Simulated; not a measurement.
**Moving the knobs of a GW run on GaN (F-43m)**

Aim: change settings of a G0W0 run on GaN (F-43m) and see what moves.

Program: an electronic-structure code. Level of theory: G0W0 on PBE, plane waves, PAW; PAW set soft_1. Results are calculated unless marked as measured.

This is a report of a sequence of runs, with most program output left out.

## 1. Starting point

It takes space group F-43m (No. 216, cubic). Conventional cell: a = 4.507 Å, b = 4.507 Å, c = 4.507 Å, α = 90.00°, β = 90.00°, γ = 90.00°. Nearest to Ga lie 4 N at 1.95 Å. N has 4 Ga at 1.95 Å nearest. Farther neighbours and most contacts between anions are not listed.

The cell and positions are those that the Materials Project relaxed with its own functionals (PBE, PBE+U or r2SCAN), kept fixed. This is not the form that GaN usually takes at ambient conditions.

## 2. The base run: 6×6×6 mesh, 51 empty bands, screening to 100 eV, PAW set soft_1 files

G0W0 replaces the xc potential by the self-energy, built once from these orbitals. Only a window of levels is corrected, while the sums run over the empty bands that the input names. This step takes PAW set soft_1 files.

input.yaml reads:

```yaml
crystal:
  lattice:
    - [0.0, 2.2535006075, 2.2535006075]
    - [2.2535006075, 0.0, 2.2535006075]
    - [2.2535006075, 2.2535006075, 0.0]
  atoms:
    - { symbol: Ga, position: [0.0, 0.0, 0.0] }
    - { symbol: "N", position: [0.75, 0.75, 0.75] }
kpoints:
  mp_grid: { grid: [6, 6, 6] }
hamiltonian:
  xc: pbe
  pseudopotentials: { kind: paw, paw: { folder: soft_1 } }
scf:
  occupations: { method: fixed }
gw:
  n_empty_bands: 51
  ecut_chi: 100
  qp_bands: [v2, c2]
  qp_kpoints: band_edges
  screening: { model: contour_deformation }
```

Started as:

```console
> dft run input.yaml --threads 3 --pin off --max-ram 92160MiB --backend cuda --events-out ev --progress --plain --runs-dir out --devices 1 --max-vram 13GiB
```

Wall time 13 s (1 × NVIDIA H100 80GB HBM3 (shared by 6 runs) with 3 threads of AMD EPYC 7R13 (Zen 3), shared host); peak memory 0.98 GiB.

Numbers from this step:

```yaml
bands_summed: 60
rpa_eps_infinity_on_this_mesh_eigenvalues: 6.637, 6.637, 6.637
plane_waves_in_the_screening_matrix: 59
q_points_in_the_mesh: 216
g0w0_gap_on_the_mesh: 2.776 eV
k_of_the_valence_top: 0, 0, 0
k_of_the_conduction_bottom: 0, 0, 0
starting_gap_on_the_mesh: 1.717 eV
z_at_the_valence_top: 0.7661
z_at_the_conduction_bottom: 0.7994
least_direct_g0w0_gap_on_the_computed_points: 2.776 eV
```

The gap on the mesh goes from 1.72 eV to 2.78 eV, a correction of +1.06 eV. Between the two edge states, bare exchange in place of the xc potential would open the gap by 7.87 eV, and correlation takes back 6.81 eV.

## 3. Variant: potentials

Other atomic data (norm-conserving) test the pseudisation: the cutoff goes from 420 to 1240 eV, with the same valence electrons.

This step: G0W0 on PBE, plane waves, norm-conserving pseudopotentials.

Changes to input.yaml since step 2:

```diff
@@ -12,3 +12,3 @@
   xc: pbe
-  pseudopotentials: { kind: paw, paw: { folder: soft_1 } }
+  pseudopotentials: { kind: nc }
 scf:
```

Run time: 9.2 s. Hardware: 1 × NVIDIA H100 80GB HBM3 (shared by 6 runs) with 3 threads; peak memory 1 GiB; 10 s of CPU time.

The G0W0 gap on the mesh is 2.825 eV.

Against the base:

| setting | base | variant |
| --- | --- | --- |
| files | PAW set soft_1 | norm-conserving |

| quantity | variant | base |
| --- | --- | --- |
| starting gap on the mesh | 1.736 | 1.717 |
| G0W0 gap on the mesh | 2.825 | 2.776 |
| least direct G0W0 gap on the computed points | 2.825 | 2.776 |
| Z at the valence top | 0.766 | 0.766 |
| Z at the conduction bottom | 0.800 | 0.799 |

## 4. Variant: potentials

This step: G0W0 on PBE, plane waves, PAW.

Changes to input.yaml since step 3:

```diff
@@ -12,3 +12,3 @@
   xc: pbe
-  pseudopotentials: { kind: nc }
+  pseudopotentials: { kind: paw, source: dft }
 scf:
```

Wall time 13 s (1 × NVIDIA H100 80GB HBM3 (shared by 6 runs) with 3 threads); peak memory 1 GiB; 11 s of CPU time.

The G0W0 gap on the mesh is 2.783 eV.

Against the base:

| setting | base | variant |
| --- | --- | --- |
| files | PAW set soft_1 | hard PAW |

| quantity | variant | base |
| --- | --- | --- |
| starting gap on the mesh | 1.732 | 1.717 |
| G0W0 gap on the mesh | 2.783 | 2.776 |
| least direct G0W0 gap on the computed points | 2.783 | 2.776 |
| Z at the valence top | 0.767 | 0.766 |
| Z at the conduction bottom | 0.800 | 0.799 |

## 5. Variant: frequency model

A plasmon pole stands in for the full frequency dependence of the screening; this run shows what that costs in accuracy.

This step: G0W0 on PBE, plane waves, PAW; PAW set soft_1.

input.yaml, the sections that differ from step 4:

```yaml
hamiltonian:
  xc: pbe
  pseudopotentials: { kind: paw, paw: { folder: soft_1 } }
gw:
  n_empty_bands: 51
  ecut_chi: 100
  qp_bands: [v2, c2]
  qp_kpoints: band_edges
  screening: { model: godby_needs }
# crystal, kpoints, scf: as in step 4
```

Elapsed: 16 s, on 1 × NVIDIA H100 80GB HBM3 (shared by 6 runs) with 3 threads; peak memory 0.97 GiB.

The G0W0 gap on the mesh is 2.778 eV.

Against the base:

| setting | base | variant |
| --- | --- | --- |
| frequency model | contour deformation | plasmon pole |

| quantity | variant | base |
| --- | --- | --- |
| starting gap on the mesh | 1.717 | 1.717 |
| G0W0 gap on the mesh | 2.778 | 2.776 |
| least direct G0W0 gap on the computed points | 2.778 | 2.776 |
| Z at the valence top | 0.793 | 0.766 |
| Z at the conduction bottom | 0.822 | 0.799 |

## 6. Outcome

```yaml
base: 2.78 eV, 13 s
potentials: 2.83 eV, 9.2 s
potentials: 2.78 eV, 13 s
frequency_model: 2.78 eV, 16 s
```

**Reading.** Potentials: the gap moves by +0.05 eV (the plane-wave cutoff goes from 420 to 1240 eV). Potentials: the gap moves by +0.01 eV (the plane-wave cutoff goes from 420 to 1020 eV). Frequency model: the gap moves by +0.002 eV. All runs here use a coarse mesh and modest cutoffs; they test settings and are not final values. The many-body steps are scalar-relativistic: spin-orbit coupling is not in them.

[Paths, hosts, dates, memory and timing lines, banners, echoed tables and standing remarks are left out of the program output.]

[Logs are printed without paths, hosts, clocks, repeated set-up lines and the standing remarks that a program may print on its own settings, such as how far it seeks lower states.]

[Runs of the session that timed out or met a known fault of the program may be left out.]

[Cells called generated may have been cut or substituted from an entry of the Crystallography Open Database or the Materials Project.]

[Hosts, paths, dates, database ids (printed as entryN), source tags and the programs' standing remarks are cut or masked in the printed files.]
